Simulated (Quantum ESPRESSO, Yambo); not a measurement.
An input for Yambo 5.3.0 (FeS2 (Marcasite)):

```
HF_and_locXC
gw0
dyson
cohsex
em1s
rim_cut
RandQpts= 1000000
RandGvec= 1 RL
EXXRLvcs= 82 Ry
VXCRLvcs= 328 Ry
Chimod= "HARTREE"
% BndsRnXs
 1 | 166 |
%
NGsBlkXs= 10 Ry
% LongDrXs
 1 | 1 | 1 |
%
% GbndRnge
 1 | 166 |
%
DysSolver= "n"
ExtendOut
% QPkrange
 8 | 8 | 27 | 30 |
 6 | 6 | 27 | 30 |
 1 | 1 | 27 | 30 |
%
```

```sh
OMP_NUM_THREADS=2 mpirun -n 2 yambo -F gw4.in -J gw4 -C gw4 > gw4.log
```

The stored states that it reads are on a 4×2×4 mesh. Symmetry: Pnnm, No. 58, orthorhombic system. Conventional cell: a = 4.445 Å, b = 5.425 Å, c = 3.386 Å, α = 90.00°, β = 90.00°, γ = 90.00°. Nearest to Fe lie 6 S at 2.23 to 2.24 Å. Nearest to S lie 3 Fe at 2.23 to 2.24 Å and 1 S at 2.29 Å. Farther neighbours and most contacts between anions are not listed.

Q: Estimate wall time and host memory on 2 MPI ranks of Arm Neoverse V1, shared host.

It took 3.2 min; on shared hardware allow 95 s to 6.4 min. Peak host memory was 1.7 GiB.

The screening grows as filled bands × empty bands × pairs of k points, times the square of the screening basis for the matrix.

[Paths, hosts, dates, memory and timing lines, banners, echoed tables and standing remarks are left out of the program output.]

[Logs are printed without paths, hosts, clocks, repeated set-up lines and the standing remarks that a program may print on its own settings, such as how far it seeks lower states.]

[Runs of the session that timed out or met a known fault of the program may be left out.]

[Hosts, paths, dates, database ids (printed as entryN), source tags and the programs' standing remarks are cut or masked in the printed files.]

[This study's Quantum ESPRESSO runs used version 7.5.]
